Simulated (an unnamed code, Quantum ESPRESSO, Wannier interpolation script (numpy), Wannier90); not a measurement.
# SiOs in the unnamed code and in Quantum ESPRESSO with Wannier90, part 2 of 2

Aim: run one cell of SiOs through two programs and see how far the Hall conductivities agree.

unnamed code, and Quantum ESPRESSO with Wannier90; PBE, plane waves, spinors with spin–orbit coupling; Wannier interpolation.

So far. Step 4 (Berry-phase sums): On the meshes from coarse to fine the spin Hall component z:xy at 100 K reads -281, -279 and -281 (hbar/e) S/cm. The last step changes it by under 1 %, so at the Fermi energy the sum has settled for this model. Step 5 (SCF on spinors, Quantum ESPRESSO): The run, held to time reversal, converged; its Fermi energy lies at 20.94 eV on this program's zero.

## Step 9: Berry-phase sums

Level of this step: Wannier interpolation of PBE plane-wave DFT on spinors with spin-orbit coupling, PseudoDojo norm-conserving fully relativistic potentials; rigid bands, intrinsic parts (Wannier interpolation script (numpy)).

The same sums are made on Wannier90's model.

A script takes Wannier90's subspace and gauge as they are, with no iterations of its own, and reads the exact spin matrices. Pairs of states closer than 0.02 eV are damped in the spin and orbital sums (the key broadening serves the optics alone). Meshes are rounded to multiples of the Wannier mesh, and the results are averaged over the point group, which imposes its zeros and equalities. The key l_leaves_out drops the listed p shells from the orbital operator. 

berry.in

```
seed = w
model = wannier90
reduce_mesh = true
fermi_energy = 20.93575
temperature = 100
threads = 2
electrons = 12
meshes = 35 35 35  70 70 70  105 105 105
outer_window = 6.6 57.35
frozen_window = 6.6 23.94
l_leaves_out = 4  # p shells of the metals
broadening = 0.05
```

Run with:

```bash
$ python berry.py berry.in
```

Output:

```text
Wannier interpolation of Berry-phase quantities

 bands 54, functions 26, k-points 125 (5 5 5), neighbours 6
 states in the outer window: 48 to 52; frozen: 12 to 18
 subspace: Omega_I = 22.6799 A^2 [...]; least singular value of the projections 1.42e-01; [...]; share on the trial orbitals 0.9754
 total spread 38.7130 A^2
   n      centre (A)                     spread (A^2)
   1    1.4689    1.4689    1.4689     1.2231
   2    1.4689    1.4689    1.4689     1.2231
   3    1.4689    1.4689    1.4689     1.2765
   4    1.4689    1.4689    1.4689     1.2765
   5    1.4689    1.4689    1.4689     1.2765
   6    1.4689    1.4689    1.4689     1.2765
[...]
sums are averaged over 96 operations of the point group (48 with time reversal)
 Fermi level of the model for 12 electrons at 100 K: 21.0116 eV (+76 meV from the typed one)
 model ready after 6 s

 anomalous Hall conductivity at the Fermi level (S/cm)
   mesh            T = 0: yz          zx          xy    |  T: yz          zx          xy       seconds   points summed
   35   35   35          0.0         0.0         0.0  |         0.0         0.0         0.0      24.9     42875
   70   70   70          0.0         0.0         0.0  |         0.0         0.0         0.0       8.7     15000
  105  105  105          0.0         0.0         0.0  |         0.0         0.0         0.0      20.7     35750
 mesh 35 35 35: spin Hall z:xy x:yz y:zx    -285.6    -285.6    -285.6; orbital    2189.4    2189.4    2189.4; Nernst   0.000   0.000   0.000
 mesh 70 70 70: spin Hall z:xy x:yz y:zx    -294.5    -294.5    -294.5; orbital    2195.3    2195.3    2195.3; Nernst   0.000   0.000   0.000
 mesh 105 105 105: spin Hall z:xy x:yz y:zx    -292.7    -292.7    -292.7; orbital    2195.3    2195.3    2195.3; Nernst   0.000   0.000   0.000
 largest part removed by the averaging on the shifted mesh 35 35 35 (noise of model and mesh): ahc 0, shc 11, ohc 19

 at the Fermi level, T = 100 K: states below 12.000, density of states 0.254 /eV a cell
[...]
plasma energies xx yy zz (eV):    4.831    4.831    4.831
[...]
spin Hall conductivity ((hbar/e) S/cm); rows current, columns field
   x         0.0        0.0        0.0
             0.0        0.0     -292.7
             0.0      292.7        0.0
   y         0.0        0.0      292.7
             0.0        0.0        0.0
          -292.7        0.0        0.0
   z         0.0     -292.7        0.0
           292.7        0.0        0.0
             0.0        0.0        0.0
 orbital (atom-centred) Hall conductivity ((hbar/e) S/cm); rows current, columns field
   x         0.0        0.0        0.0
             0.0        0.0     2195.3
             0.0    -2195.3        0.0
   y         0.0        0.0    -2195.3
             0.0        0.0        0.0
          2195.3        0.0        0.0
   z         0.0     2195.3        0.0
         -2195.3        0.0        0.0
             0.0        0.0        0.0
[...]
done after 61 s
```

Run time: 61 s. Hardware: 2 threads of Arm Neoverse V2, shared host; peak memory 0.38 GiB.

Counting electrons on the dense mesh moves the Fermi energy by +76 meV from the typed one; the mesh and smearing of the self-consistent run and the miss of the model all enter. All sums of the script use the moved value.

The model follows the run's bands within 1.5 eV of the Fermi energy to 23 meV r.m.s. and 102 meV at worst, inside the 50 and 400 meV that were set as limits.

On the meshes from coarse to fine the spin Hall component z:xy at 100 K reads -286, -294 and -293 (hbar/e) S/cm. The last step changes it by under 1 %, so at the Fermi energy the sum has settled for this model.

## Step 10: Side by side

Potentials: PAW in the unnamed code, norm-conserving in Quantum ESPRESSO. Cutoffs 500 and 857.2 eV, self-consistent meshes 7×7×7 and 9×9×9, smearing 0.05 and 0.136 eV.

| quantity | unnamed code | Quantum ESPRESSO |
| --- | --- | --- |
| spin Hall conductivity ((hbar/e) S/cm) | -281 | -293 |
| miss along the path near the Fermi energy, r.m.s. (eV) | 0.04694 | 0.0234 |

The runs together, line z:xy. Spin Hall conductivity, z:xy against shift of the Fermi energy, zero at the neutral filling; values in (hbar/e) S/cm:

| shift of the Fermi energy (eV) | unnamed code | Quantum ESPRESSO |
| --- | --- | --- |
| -1.50 | 231 | 223 |
| -1.35 | 246 | 268 |
| -1.20 | 71.6 | 123 |
| -1.05 | 32.7 | 47.8 |
| -0.95 | 51.6 | 60.8 |
| -0.80 | 65.3 | 92.1 |
| -0.65 | -10.8 | 3.5 |
| -0.50 | -70.8 | -28.6 |
| -0.35 | -156 | -143 |
| -0.20 | -351 | -340 |
| -0.05 | -316 | -319 |
| 0.00 | -281 | -293 |
| 0.05 | -172 | -199 |
| 0.20 | -52.7 | -64.9 |
| 0.35 | -50.6 | -63.5 |
| 0.50 | -61.3 | -76.4 |
| 0.65 | -73.6 | -88.9 |
| 0.80 | -80.5 | -99.3 |
| 0.95 | -80.4 | -108 |
| 1.05 | -81.8 | -111 |
| 1.20 | -76.4 | -113 |
| 1.35 | -43.5 | -104 |
| 1.50 | 41.8 | -71.4 |

## Step 11: A check by hand

The volume an atom is 12.68 Å³, and its cube root, d = 2.33 Å, serves as a length scale. One conductance quantum over that length gives (e²/h)/d = 3.874×10⁻⁵ S / 2.33×10⁻⁸ cm = 1663 S/cm. The computed -293 (ħ/e) × S/cm is -0.18 of that. For a sample with a resistivity of 50 μΩ cm (σ = 2×10⁴ S/cm, a value assumed for the example) the spin Hall angle, θ = (2e/ħ) σ_s/σ, would be 2 × -293/20000 = -2.9 %; authors who leave out the factor 2 quote half of that.

## Step 12: Results

| Quantity | Value |
| --- | --- |
| spin Hall conductivity, the unnamed code | -281 (hbar/e) S/cm |
| spin Hall conductivity, Quantum ESPRESSO | -293 (hbar/e) S/cm |

**Reading.** The spin Hall conductivities, -281 and -293, differ by 4.1 % of the larger. Over the scan the two curves (z:xy) lie furthest apart at a shift of 1.50 eV (41.8 against -71.4), which is 32 % of the larger curve's peak. Both models are summed by one script on like meshes, so this tests the states and the Wannier functions, not the sum. The spin operators differ too: projected for the unnamed code, exact for Quantum ESPRESSO. postw90, at 0 K, on coarse meshes and at the typed Fermi energy (-76 meV from the one used above), gives a spin Hall component z:xy of -423 on 20×20×20; sums at 0 K on such meshes scatter, so these are rough checks. The orbital Hall values in the logs, 2238 and 2195, rest on different operators (the key l_leaves_out is set in one alone) and can't be compared. Only the intrinsic part is computed; wherever there are carriers, scattering adds side-jump and skew parts of either sign. The cell comes from a database of computed structures and need not be a phase that has been made.

[Logs and program files are shortened in this print: banners, set-up blocks, solver, clock and traceback lines can be left out without a mark of their own.]

[Logs are printed without paths, hosts, clocks, repeated set-up lines and the standing remarks that a program may print on its own settings, such as how far it seeks lower states.]

[Hosts, paths, dates, database ids (printed as entryN), source tags and the programs' standing remarks are cut or masked in the printed files.]

[Where a cell is said to come from a database of computed structures, the database is the Materials Project.]

[Lattice constants of own cells that a recipe calls measured were typed without a cited source.]

[This study's Quantum ESPRESSO runs used version 7.5.]
